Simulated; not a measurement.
# Cu_i (void) (+2) in a 72-atom cell of GaN (P6_3mc), part 2 of 2

Wanted: the geometry of Cu_i (void) at charge +2 in GaN (P6_3mc), and the states that it brings. We take a cell of 72 host atoms with 1 Cu put in.

Plane-wave PAW DFT, r2SCAN; relaxation and single points of a defect supercell at fixed charge in a uniform background.

So far: The starting structure; Geometry, r2SCAN.

**2. Geometry, r2SCAN (continued)**

Level of this step: plane-wave PAW DFT, r2SCAN; relaxation of all atoms of a defect supercell at fixed charge in a uniform background; PAW set soft_1.

Relaxation path:

```
step  energy less that of the first step (eV)  largest force component (eV/Å)
   1                                   0.0000                          3.8433
   2                                  -2.4495                          1.5930
   3                                  -3.3707                          0.4590
   4                                  -3.4000                          0.2479
   5                                  -3.4092                          0.1286
   6                                  -3.4129                          0.1056
   7                                  -3.4156                          0.1618
   8                                  -3.4206                          0.0726
   9                                  -3.4217                          0.0313
  10                                  -3.4227                          0.0311
  11                                  -3.4231                          0.0169
```

The atoms that moved most (Å, from the sites as typed, ahead of the random displacement, the mean shift of all atoms taken out):

```
atom      dx      dy      dz  length
Cu73  -0.011   0.011   0.289   0.290
Ga65   0.116   0.064   0.106   0.170
Ga33  -0.002  -0.132   0.105   0.169
Ga70   0.009   0.104  -0.130   0.166
Ga38  -0.085  -0.060  -0.127   0.164
Ga62   0.070  -0.041  -0.130   0.153
Ga41  -0.098   0.055   0.104   0.153
 N55  -0.003   0.056  -0.040   0.069
```

The largest force component ends at 0.0169 eV/Å, within the tolerance of 0.02 eV/Å. The energy fell by 3.42 eV, counted from the randomly displaced start.

Neighbours of Cu73 at the end:

```
atom  distance (Å)
 N60         1.960
 N68         1.972
 N36         1.980
Ga70         2.382
Ga62         2.385
Ga38         2.386
Ga41         2.406
Ga65         2.439
Ga33         2.444
```

**3. Single point**

Defect states can disperse in a cell of this size, so the energy is taken again at a 2×2×2 shifted mesh, on the relaxed structure. This run also reports how far each state near the gap is spread, and the spin density at the nuclei.

The sampling is now a 2×2×2 shifted mesh.

qp2_M1.point/input.yaml

```yaml
crystal:
  checkpoint: "../qp2_M1.relax.run"
  host: checkpoint
total_charge: 2
basis:
  ecutwfc: 500
  xc_grid: 2
hamiltonian:
  xc: r2scan
  pseudopotentials: { kind: paw, paw: { folder: soft_1 } }
kpoints:
  mp_grid: { grid: [2, 2, 2], shift: [0.5, 0.5, 0.5] }
magnetization:
  spin_polarized: true
  initial_magnetization: 1
  spin_locking: { lock_magnetization: hard }
scf:
  occupations: { method: fermi_dirac, width: 0.01 }
  max_iter: 60
output:
  forces: true
  eigenvalues: true
  charged_corrections:
    epsilon: [5.83, 5.83, 6.02]
    static_epsilon: [10.1, 10.1, 11.19]
    defect_position: [0.666667, 0.666667, 0.09375]
  eigenstates: { localisation: true }
  populations: true
  efg: {}
checkpoint:
  read: "../qp2_M1.relax.run"
  write: "../qp2_M1.point.run"
  compress: false
  write_wavefunctions: false
  write_every: 100000
```

Run with:

```sh
$ dft run input.yaml --threads 4 --pin off --max-ram 15073MiB --backend cpu --events-out ev --progress --plain --runs-dir out
```

Numbers of over 12 decimals in the logs are rounded to 6 here.

The log of the run:

```text
[...]
crystal.checkpoint: the structure is that of <dir>, a `relax` run, at its step 11: its result, under r2scan at a charge of 2 e; 73 atoms read, 0 with a starting moment; crystal.structure_sha256 for this input is
[...]
Crystal: 73 atoms, lattice volume = 818.845 Å³
Basis set: ecut = 500 eV, 20899 PW (Γ), exchange–correlation on 144×144×160 points (8 copies of the dense FFT grid, shifted against one another)
Bands: 406, of which v1, the nominal top of the filled ones, is band 333 counted from 1 (332 counted from 0)
Symmetry: 1 space group operations
[...]
k-points: 4 of 8 (time reversal used)
[...]
Stability of the state it starts from, as read at its close in the collinear treatment: not read, because the mixer in use, unlike msr1, does not test its closes by its own steps (another_mixer); its run was given moments
Starting moments: Σ|m| = 1 μB on 73 of 73 sites; this step starts from the density that it was given
[...]
SCF iter   1: F=—  HF=-156998.047440 eV  |F-HF|=—  |Δ(HF+E_count)|=         —  Δρ=3.83e-3 (↑1.29e-3 ↓3.83e-3)  dr2=1.33e-1  dr2_τ=8.73e-4  dr2_m=2.91e-2  M=1.000 μB ∫|m|=1.158 μB  β_m=1.20  ethr=1.95e-5  ⟨swp⟩=3.0  Hψ=16684  notcnv=0
[...]
spin=Collinear: Kerker preconditioning applied to the charge; magnetization (m = ρ↑ − ρ↓) channel mixes plain (no charge-response kernel on spin).
SCF iter   2: F=—  HF=-156998.034524 eV  |F-HF|=—  |Δ(HF+E_count)|=   1.29e-2  Δρ=1.78e-3 (↑1.41e-3 ↓1.78e-3)  dr2=5.15e-2  dr2_τ=2.25e-4  dr2_m=4.41e-3  M=1.000 μB ∫|m|=1.175 μB  β_m=1.20  ethr=1.95e-5  ⟨swp⟩=2.5  Hψ=6573  notcnv=0  κ⁻¹=1.0e0(r=1)
[...]
SCF iter  18: F=-156998.065256 eV  HF=-156998.065256 eV  |F-HF|=5.30e-9  |Δ(HF+E_count)|=   5.91e-8  Δρ=6.64e-7 (↑6.15e-7 ↓6.64e-7)  dr2=7.25e-9  dr2_τ=6.49e-11  dr2_m=1.99e-10  M=1.000 μB ∫|m|=1.169 μB  ethr=6.40e-12  ⟨swp⟩=4.6  Hψ=12590  notcnv=0
SCF 1 converged in 18 iterations: F = -156998.065256 eV  dr2 = 7.25e-9
[...]
this state was not tested for a lower state beside it, because the mixer in use, unlike msr1, does not test its closes by its own steps (another_mixer; see scf.mixing.algorithm and scf.lower_state_search)
SCF converged after 18 iterations
Magnetization: 1.0000 μB (333.0000 up, 332.0000 down)
Absolute magnetization: 1.1683 μB (∫|ρ↑−ρ↓|, with the PAW one-centre terms)
[...]
Per-site moments (μB) at R_I (Å): [(0.000375328, 0.799370), (0.000575013, 0.800624), (0.00695546, 0.800624), [... 70 left out ...]
Free energy (F): -156998.065256 eV
[...]
Internal energy: -156998.063184 eV  (E = F + TS)
E sigma→0 (E₀):  -156998.064220 eV
Entropy (-TS):   -0.002072 eV (-0.028 meV/atom)
Fermi energy:    9.707988 (↑ 11.254357, ↓ 9.707732) eV
[...]
--- Forces (eV/Å), atoms counted from 1 ---
  atom   1  Ga     0.02787208    -0.03403480     0.00330077
  atom   2  Ga     0.04001983    -0.00735417     0.02991849
  [... 33 atoms left out ...]
  atom  36  N      0.01806791     0.02341130    -0.00041648
  [... 1 atom left out ...]
  atom  38  Ga     0.07561141     0.08458814     0.06495389
  atom  39  N      0.01397152    -0.00650835    -0.03227497
  [... 7 atoms left out ...]
  atom  47  N     -0.04241055     0.03159794    -0.09957625
  [... 12 atoms left out ...]
  atom  60  N      0.39345741    -0.23133395     0.08748721
  [... 1 atom left out ...]
  atom  62  Ga    -0.01589980     0.01842230     0.09489238
  [... 5 atoms left out ...]
  atom  68  N      0.00686362    -0.01905618     0.02997475
  [... 1 atom left out ...]
  atom  70  Ga    -0.03984920    -0.10884123     0.07143346
  atom  71  N      0.01556295    -0.01606812    -0.04103546
  [... 1 atom left out ...]
  atom  73  Cu    -0.08819651     0.01304326    -0.02516270
  max |Σ_I F_I| component: 2.78e-3 eV/Å
--- PAW observables at the nuclei: V_zz in 10²¹ V/m², potentials from the cell's mean, atoms counted from 1 ---
  [... 70 lines on atoms farther from the defect left out ...]
  atom  36  N  V_zz =    +2.308268   η = 0.3083   by run symmetry: allowed
            electrostatic potential = -517.508869 V   contact ρ = 1413.162282 e/Å³   contact ρ_s (e/Å³): all electrons +0.141053, valence +0.267672
  [... 2 lines on atoms farther from the defect left out ...]
  atom  38  Ga V_zz =    -8.482472   η = 0.9417   by run symmetry: allowed
[...]
atom  39  N  V_zz =    -0.635555   η = 0.8420   by run symmetry: allowed
[...]
atom  47  N  V_zz =    -0.754832   η = 0.4698   by run symmetry: allowed
[...]
atom  60  N  V_zz =    +2.280754   η = 0.3516   by run symmetry: allowed
[...]
atom  62  Ga V_zz =    +8.376308   η = 0.9672   by run symmetry: allowed
[...]
atom  68  N  V_zz =    +2.395416   η = 0.2811   by run symmetry: allowed
[...]
atom  70  Ga V_zz =    -8.556105   η = 0.9465   by run symmetry: allowed
[...]
atom  71  N  V_zz =    -0.637732   η = 0.8708   by run symmetry: allowed
[...]
atom  73  Cu V_zz =    +3.853222   η = 0.0474   by run symmetry: allowed
[...]
F Makov-Payne    = n/a  (the rows are of the electrons' constant alone; dft place-levels tells what screens the charge)
[...]
--- Band table (eV; the first three rows and the last of 8) ---
[...]
[... further k-points left out ...]
--- Löwdin populations: 73 sites ---
  site symbol       q [e]    m [muB]
     0     Ga     12.1253    -0.0036
     1     Ga     12.1284    -0.0022
  [... 33 atoms left out ...]
    35      N      5.8150     0.1220
  [... 1 atom left out ...]
    37     Ga     12.2160    -0.0047
    38      N      5.8017     0.0166
  [... 7 atoms left out ...]
    46      N      5.8001     0.0231
  [... 12 atoms left out ...]
    59      N      5.8157     0.1243
  [... 1 atom left out ...]
    61     Ga     12.2162    -0.0044
  [... 5 atoms left out ...]
    67      N      5.8141     0.1260
  [... 1 atom left out ...]
    69     Ga     12.2163    -0.0048
    70      N      5.8019     0.0162
  [... 1 atom left out ...]
    72     Cu     17.9106     0.2425
  spilling = 0.001763 (of n_electrons = 665.000000)
```

Elapsed: 10 min, on 4 threads of Arm Neoverse V2, shared host; peak memory 8.2 GiB; 40 min of CPU time.

Under r2SCAN at a 2×2×2 shifted mesh the largest force component on this structure is 0.39 eV/Å, so it isn't at rest in these settings.

From eigenstates.tsv, first k-point; energies on the run's zero. The participation number counts the atoms that a state is spread over, of 73; bands count from 0.

```
spin  band  energy (eV)  occupation  participation  largest share on  share
down   326        9.127        1.00           44.7                N3   0.04
down   327        9.158        1.00           40.9              Cu73   0.06
down   328        9.203        1.00           40.7               N60   0.06
down   329        9.358        1.00           23.5              Cu73   0.14
down   330        9.402        1.00           39.7              Cu73   0.06
down   331        9.510        1.00           17.5              Cu73   0.20
down   332        9.737        0.05            7.8              Cu73   0.32
down   333       13.494        0.00           62.4              Cu73   0.04
down   334       14.182        0.00           45.6              Cu73   0.07
down   335       14.384        0.00           60.5              Ga57   0.03
down   336       14.511        0.00           52.9              Cu73   0.06
  up   327        9.114        1.00           44.0               N56   0.05
  up   328        9.153        1.00           41.3              Cu73   0.05
  up   329        9.227        1.00           37.0              Cu73   0.08
  up   330        9.298        1.00           26.1              Cu73   0.13
  up   331        9.414        1.00           46.7              Cu73   0.04
  up   332        9.487        1.00           36.5              Cu73   0.09
  up   333       13.452        0.00           60.0              Cu73   0.04
  up   334       14.136        0.00           45.0              Cu73   0.08
  up   335       14.359        0.00           60.0              Ga57   0.03
  up   336       14.492        0.00           51.7              Cu73   0.06
  up   337       14.563        0.00           61.9              Ga41   0.04
```

Under r2SCAN at the first k-point of a 2×2×2 shifted mesh, the highest filled state is spin down, spread over 17 of 73 atoms, and the lowest empty one, 0.23 eV above it, is spin down, spread over 8 of 73 atoms.

Löwdin populations of the atoms near the centre, and their excess over far atoms of the same element, which can also hold differences between inequivalent host sites (the log counts sites from 0):

```
atom  distance from the centre (Å)  electrons  excess
Cu73                          0.29     17.911       -
 N60                          2.07      5.816   0.014
 N36                          2.10      5.815   0.013
 N68                          2.10      5.814   0.012
Ga62                          2.22     12.216   0.091
Ga38                          2.23     12.216   0.091
Ga70                          2.24     12.216   0.091
 N47                          2.44      5.800  -0.002
```

The largest moments in the atoms' spheres: Cu73 0.28, N68 0.09, N60 0.09, N36 0.09, N4 0.03, N52 0.03 μB.

Isotropic hyperfine couplings from the contact spin densities (Fermi contact term with core polarisation, no dipolar part), the largest:

```
atom  isotope  distance from the centre (Å)  contact spin density (e/Å³)  A (MHz)
Cu73     63Cu                          0.29                       -0.665   -117.0
 Ga9     69Ga                          4.04                       -0.330    -52.7
Ga49     69Ga                          4.05                       -0.329    -52.5
Ga41     69Ga                          2.59                       -0.307    -49.0
Ga65     69Ga                          2.62                       -0.297    -47.4
Ga33     69Ga                          2.61                       -0.291    -46.4
Ga57     69Ga                          4.05                       -0.275    -43.9
 Ga1     69Ga                          5.12                       -0.135    -21.6
Ga62     69Ga                          2.22                       -0.132    -21.1
Ga70     69Ga                          2.24                       -0.131    -20.9
```

From the caveats of place-levels on the r2SCAN run of this state at a 2×2×2 shifted mesh, each cut to its opening words:

- charge +2 (1 μB): it parts from the run at its places by a charge that spreads by about 2.2 Å along one vector (1.4 Å or more is wide), by its potential at epsilon [5.83, 5.83, [...]
- charge +2 (1 μB): a band-filling correction moves a carrier to the host's band edge, which changes its energy by -0.486 eV
- charge +2 (1 μB): its displacements don't fall off away from the defect: farther atoms stand 0.02 Å off the host's places
- charge +2 (1 μB): flagged: stability check not made

**4. Outcome**

```json
{
  "charge": "+2",
  "total moment": "1.00 μB, locked in the input",
  "energy gained in the first finished relaxation of this state as set up": "3.42 eV, from the start as set up",
  "largest displacement from the places given at the start": "0.29 Å",
  "neighbours of Cu73": "N 1.96, N 1.97, N 1.98, Ga 2.38, Ga 2.39, Ga 2.39, Ga 2.41, Ga 2.44, Ga 2.44 Å",
  "highest filled state at the first k-point": "spin down, spread over 17 of 73 atoms",
  "lowest empty state at the first k-point": "0.23 eV above it, spin down, spread over 8 of 73 atoms",
  "largest moment in an atom's sphere": "0.28 μB on Cu73"
}
```

**Reading.** At charge +2 the cell relaxes by 3.42 eV from its start (a figure that depends in part on that start) in its first finished relaxation; after the last one (r2SCAN) atoms stand up to 0.29 Å from the places given at the start; at the first k-point the highest filled state is spread over 17 of 73 atoms and the lowest empty one lies 0.23 eV above it. place-levels (r2SCAN) holds charge +2 at 1 μB, and puts (+2/+1) at 0.00 eV (with band filling) above the valence top, with a gap of 2.35 eV. The energy fell by 3.423 eV from the randomly displaced start; against the sites as typed, Cu73 ends farthest off, by 0.29 Å, once the mean shift is taken out. Against a neutral run at the same places, place-levels reads the difference in charge as wide (2.22 Å where it is widest against the cell, wide from 1.43 Å); the carrier so read can be that of either run. Under r2SCAN at a 2×2×2 shifted mesh, the place-levels run that reads this state adds a band-filling term of -0.49 eV, which it does where it finds carriers beyond a band edge of the host. Keep in mind: r2SCAN makes the gap too small and tends to spread out bound carriers; force components of up to 0.39 eV/Å remain in a run at the final settings.

[Logs are printed without paths, hosts, clocks, repeated set-up lines and the standing remarks that a program may print on its own settings, such as how far it seeks lower states.]

[Hosts, paths, dates, database ids (printed as entryN), source tags and the programs' standing remarks are cut or masked in the printed files.]

[A defect's name tells the site on which it was built; relaxed atoms can leave that site.]

[For some hosts the program warned that the k-mesh of the response run may be too coarse for force constants and the static dielectric constant; such warnings are not shown here.]
